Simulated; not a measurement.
# EuGa2Sb2: which magnetic order is lowest, part 2 of 2

A self-consistent run ends on one state, which hangs on the start. Several orders of EuGa2Sb2 are therefore started and their energies compared.

Plane-wave spin-polarised DFT; first run at PBEsol with U = 6 eV on Eu f; each input names its own settings.

So far, largest site moment (μB): step 2 (start 1: ferro ++++) 6.92; step 3 (run 2 (antiferro ++−−)) 6.93; step 4 (run 3 (antiferro +−−+)) 6.92.

### 5. Run 4 (antiferro q=(1/2,0,0) +−+−−+−+)

Level of this step: PBEsol with U = 6 eV on Eu f; plane-wave spin-polarised DFT, collinear, default PAW files, self-consistent single point.

Wavevectors q are in fractions of the reciprocal vectors of the first cell as typed.

This order needs a doubled cell of 40 atoms.

Contents of input.yaml:

```yaml
crystal:
  lattice:
    - [36.51726842, 0.0, 0.0]
    - [0.0, 4.34833245, 0.0]
    - [0.0, 0.0, 6.71559364]
  atoms:
    - { symbol: Eu, position: [0.1921065, 0.75, 0.73182108], spin: 7.0 }
    - { symbol: Eu, position: [0.6921065, 0.75, 0.73182108], spin: -7.0 }
    - { symbol: Eu, position: [0.4421065, 0.75, 0.76817892], spin: 7.0 }
    - { symbol: Eu, position: [0.9421065, 0.75, 0.76817892], spin: -7.0 }
    - { symbol: Eu, position: [0.3078935, 0.25, 0.26817892], spin: -7.0 }
    - { symbol: Eu, position: [0.8078935, 0.25, 0.26817892], spin: 7.0 }
    - { symbol: Eu, position: [0.0578935, 0.25, 0.23182108], spin: -7.0 }
    - { symbol: Eu, position: [0.5578935, 0.25, 0.23182108], spin: 7.0 }
    - { symbol: Ga, position: [0.10398055, 0.75, 0.54840402] }
    - { symbol: Ga, position: [0.60398055, 0.75, 0.54840402] }
    - { symbol: Ga, position: [0.35398055, 0.75, 0.95159598] }
    - { symbol: Ga, position: [0.85398055, 0.75, 0.95159598] }
    - { symbol: Ga, position: [0.39601945, 0.25, 0.45159598] }
    - { symbol: Ga, position: [0.89601945, 0.25, 0.45159598] }
    - { symbol: Ga, position: [0.14601945, 0.25, 0.04840402] }
    - { symbol: Ga, position: [0.64601945, 0.25, 0.04840402] }
    - { symbol: Ga, position: [0.2853639, 0.75, 0.9390565] }
    - { symbol: Ga, position: [0.7853639, 0.75, 0.9390565] }
    - { symbol: Ga, position: [0.0353639, 0.75, 0.5609435] }
    - { symbol: Ga, position: [0.5353639, 0.75, 0.5609435] }
    - { symbol: Ga, position: [0.2146361, 0.25, 0.0609435] }
    - { symbol: Ga, position: [0.7146361, 0.25, 0.0609435] }
    - { symbol: Ga, position: [0.4646361, 0.25, 0.4390565] }
    - { symbol: Ga, position: [0.9646361, 0.25, 0.4390565] }
    - { symbol: Sb, position: [0.10638963, 0.75, 0.94813033] }
    - { symbol: Sb, position: [0.60638963, 0.75, 0.94813033] }
    - { symbol: Sb, position: [0.35638963, 0.75, 0.55186967] }
    - { symbol: Sb, position: [0.85638963, 0.75, 0.55186967] }
    - { symbol: Sb, position: [0.39361037, 0.25, 0.05186967] }
    - { symbol: Sb, position: [0.89361037, 0.25, 0.05186967] }
    - { symbol: Sb, position: [0.14361037, 0.25, 0.44813033] }
    - { symbol: Sb, position: [0.64361037, 0.25, 0.44813033] }
    - { symbol: Sb, position: [0.23492555, 0.75, 0.26854314] }
    - { symbol: Sb, position: [0.73492555, 0.75, 0.26854314] }
    - { symbol: Sb, position: [0.48492555, 0.75, 0.23145686] }
    - { symbol: Sb, position: [0.98492555, 0.75, 0.23145686] }
    - { symbol: Sb, position: [0.26507445, 0.25, 0.73145686] }
    - { symbol: Sb, position: [0.76507445, 0.25, 0.73145686] }
    - { symbol: Sb, position: [0.01507445, 0.25, 0.76854314] }
    - { symbol: Sb, position: [0.51507445, 0.25, 0.76854314] }
magnetization:
  spin_polarized: true
kpoints:
  mp_grid: { grid: [1, 8, 6] }
hamiltonian:
  xc: pbesol
  hubbard: { sites: [{ species: Eu, l: f, u_eff: 6.0 }] }
scf:
  occupations: { method: fermi_dirac, width: 0.1 }
  lower_state_search: "off"
checkpoint:
  write: ground.run
  compress: false
  write_wavefunctions: false
  write_every: 100000
```

Command:

```
> dft run input.yaml --threads 32 --pin off --max-ram 143360MiB --backend cuda --events-out ev --progress --plain --runs-dir out
```

Numbers of over 12 decimals in the logs are rounded to 6 here.

Output:

```text
[...]
Crystal: 40 atoms, lattice volume = 1066.364 Å³
Basis set: ecut = 420 eV, 20903 PW (Γ)
Bands: 384, of which v1, the nominal top of the filled ones, is band 292 counted from 1 (291 counted from 0)
Symmetry: 4 space group operations
[...]
k-points: 20 of 48
[...]
Starting moments: Σ|m| = 56 μB on 8 of 40 sites
Starting magnetic order: antiferromagnet; a translation exchanges its spin sublattices: spin-degenerate at every k-point
[...]
SCF iter   1: F=—  HF=-231742.110168 eV  |F-HF|=—  |Δ(HF+E_count)|=         —  Δρ=1.58e-1 (↑1.58e-1 ↓1.58e-1)  dr2=2.82e1  dr2_m=2.36e2  M=0.000 μB ∫|m|=60.864 μB  β_m=1.00  ethr=3.10e-3  ⟨swp⟩=6.0  Hψ=62495  notcnv=0  defer=10
[...]
SCF 1 converged in 16 iterations: F = -231754.630729 eV  dr2 = 6.01e-8
[...]
SCF converged after 16 iterations
[...]
Occupation matrices written to <dir>
```

Run time: 8.7 s. Hardware: 1 × NVIDIA GB200 with 32 threads of Arm Neoverse V2, shared host; peak memory 5.6 GiB.

The run ends antiferromagnetic, with moments up to 6.93 μB, 0.283 meV an atom below the first run in free energy.

### 6. Order 5, typed as antiferro q=(1/2,0,0) +−+−+−+−

A self-consistent run from these starting moments shows which magnetic state they lead to.

The cell is doubled to 40 atoms to hold this order.

input.yaml, as its differences from that of step 5:

```diff
@@ -10,6 +10,6 @@
     - { symbol: Eu, position: [0.9421065, 0.75, 0.76817892], spin: -7.0 }
-    - { symbol: Eu, position: [0.3078935, 0.25, 0.26817892], spin: -7.0 }
-    - { symbol: Eu, position: [0.8078935, 0.25, 0.26817892], spin: 7.0 }
-    - { symbol: Eu, position: [0.0578935, 0.25, 0.23182108], spin: -7.0 }
-    - { symbol: Eu, position: [0.5578935, 0.25, 0.23182108], spin: 7.0 }
+    - { symbol: Eu, position: [0.3078935, 0.25, 0.26817892], spin: 7.0 }
+    - { symbol: Eu, position: [0.8078935, 0.25, 0.26817892], spin: -7.0 }
+    - { symbol: Eu, position: [0.0578935, 0.25, 0.23182108], spin: 7.0 }
+    - { symbol: Eu, position: [0.5578935, 0.25, 0.23182108], spin: -7.0 }
     - { symbol: Ga, position: [0.10398055, 0.75, 0.54840402] }
```

Output:

```text
[...]
GPU FFT provider: cuFFT
GPU libraries: cuBLAS 13.8.1, cuFFT 12.4.0, cuSOLVER 12.3.2
[...]
Crystal: 40 atoms, lattice volume = 1066.364 Å³
Basis set: ecut = 420 eV, 20903 PW (Γ)
Bands: 384, of which v1, the nominal top of the filled ones, is band 292 counted from 1 (291 counted from 0)
Symmetry: 4 space group operations
[...]
k-points: 20 of 48
[...]
Free energy (F): -231754.622831 eV
[...]
Internal energy: -231754.502219 eV  (E = F + TS)
E sigma→0 (E₀):  -231754.562525 eV
Entropy (-TS):   -0.120613 eV (-3.015 meV/atom)
Fermi energy:    9.904339 eV
[...]
Occupation matrices written to <dir>
[key lines of the parts left out:]
SCF converged after 16 iterations
Magnetization: 0.0000 μB (292.0000 up, 292.0000 down)
```

It took 7.6 s on 1 × NVIDIA GB200 with 32 threads; peak memory 4.3 GiB.

The run ends antiferromagnetic, with moments up to 6.92 μB, 0.0856 meV an atom below the first run in free energy.

### 7. The states side by side

Lowest of the starts tried; no proof of the ground state. Ranking, by row:

```csv
typed order,final state,order kept,energy over the lowest (meV an atom),energy (meV a magnetic atom),largest moment (μB),net moment (μB a cell),atoms
"antiferro q=(1/2,0,0) +-+--+-+",antiferromagnetic,yes,0,0,6.928,0,40
antiferro ++--,antiferromagnetic,yes,0.011,0.055,6.928,0,20
antiferro +--+,antiferromagnetic,yes,0.116,0.579,6.925,0,20
"antiferro q=(1/2,0,0) +-+-+-+-",antiferromagnetic,yes,0.197,0.987,6.924,0,40
ferro ++++,ferromagnetic,yes,0.283,1.415,6.92,28.02,20
```

### 8. Against a Heisenberg model

Couplings from a run on the lowest state (constrained moments), the nearest shells, then any above a tenth of the largest J:

```csv
pair,distance (Å),mean J (meV),range within the shell (meV)
Eu–Eu,4.35,0.351,0
Eu–Eu,5.68,0.0838,0.047
Eu–Eu,5.96,0.0885,0.038
Eu–Eu,6.33,-0.0699,0
Eu–Eu,6.72,0.0222,0
Eu–Eu,8.00,0.0689,0
Eu–Eu,8.37,0.00318,0
Eu–Eu,8.57,-0.0944,0
```

With E = −Σ J e·e over ordered pairs, summed pair by pair out to 8.82 Å, the orders cost (meV a magnetic atom):

```csv
typed order,self-consistent,from the couplings
"antiferro q=(1/2,0,0) +-+--+-+",0.0,0.0
antiferro ++--,0.1,0.2
antiferro +--+,0.6,1.1
"antiferro q=(1/2,0,0) +-+-+-+-",1.0,1.1
ferro ++++,1.4,0.8
```

### 9. What came out

```json
{"lowest state found": "antiferromagnetic (typed antiferro q=(1/2,0,0) +−+−−+−+)", "largest site moment in that state": "6.93 μB", "net moment a cell in that state": "0 μB", "next state": "antiferromagnetic, 0.0550 meV a magnetic atom higher"}
```

In words: Of the runs that finished, the antiferromagnetic state from the start «antiferro q=(1/2,0,0) +−+−−+−+» lies lowest, with moments up to 6.93 μB, 0.055 meV a magnetic atom below the next, another antiferromagnetic state. The two lowest states lie so close that the mesh, the functional or spin–orbit coupling could swap them. The moments on Eu change by no more than 1 % between the orders, so they keep their size. A coupling run on the lowest state with moments reads a negative rotation (-0.45 meV a cell at q = (0.00, 0.00, 0.00) of its cell, a point of a coarse mesh), so another order, collinear or not, may lie lower; for orders in the ranking the self-consistent energies outweigh this reading. The couplings rank the orders otherwise than the self-consistent runs; why was not tested. These are free energies at a smearing of 0.1 eV; extrapolated to zero width the step to the next state is 0.0870 meV a magnetic atom.

What this leaves open: Only free energies at a smearing of 0.1 eV are compared; with states at the Fermi level the differences shift at zero width. Only 5 distinct end states were reached, which is no proof of the ground state: further patterns and wavevectors are not in the ranking. The cell is a computed entry of a database, at its computed volume; whether it is the phase that this substance takes at low temperature was not checked, so the results belong to this structure alone. The program's own search for lower states was off in the run that this rests on. The 4f shell is half filled, so it carries no orbital moment to first order.

[Logs and program files are shortened in this print: banners, set-up blocks, solver, clock and traceback lines can be left out without a mark of their own.]

[Logs are printed without paths, hosts, clocks, repeated set-up lines and the standing remarks that a program may print on its own settings, such as how far it seeks lower states.]

[Hosts, paths, dates, database ids (printed as entryN), source tags and the programs' standing remarks are cut or masked in the printed files.]

[Where a cell is said to come from a database of computed structures, the database is the Materials Project.]
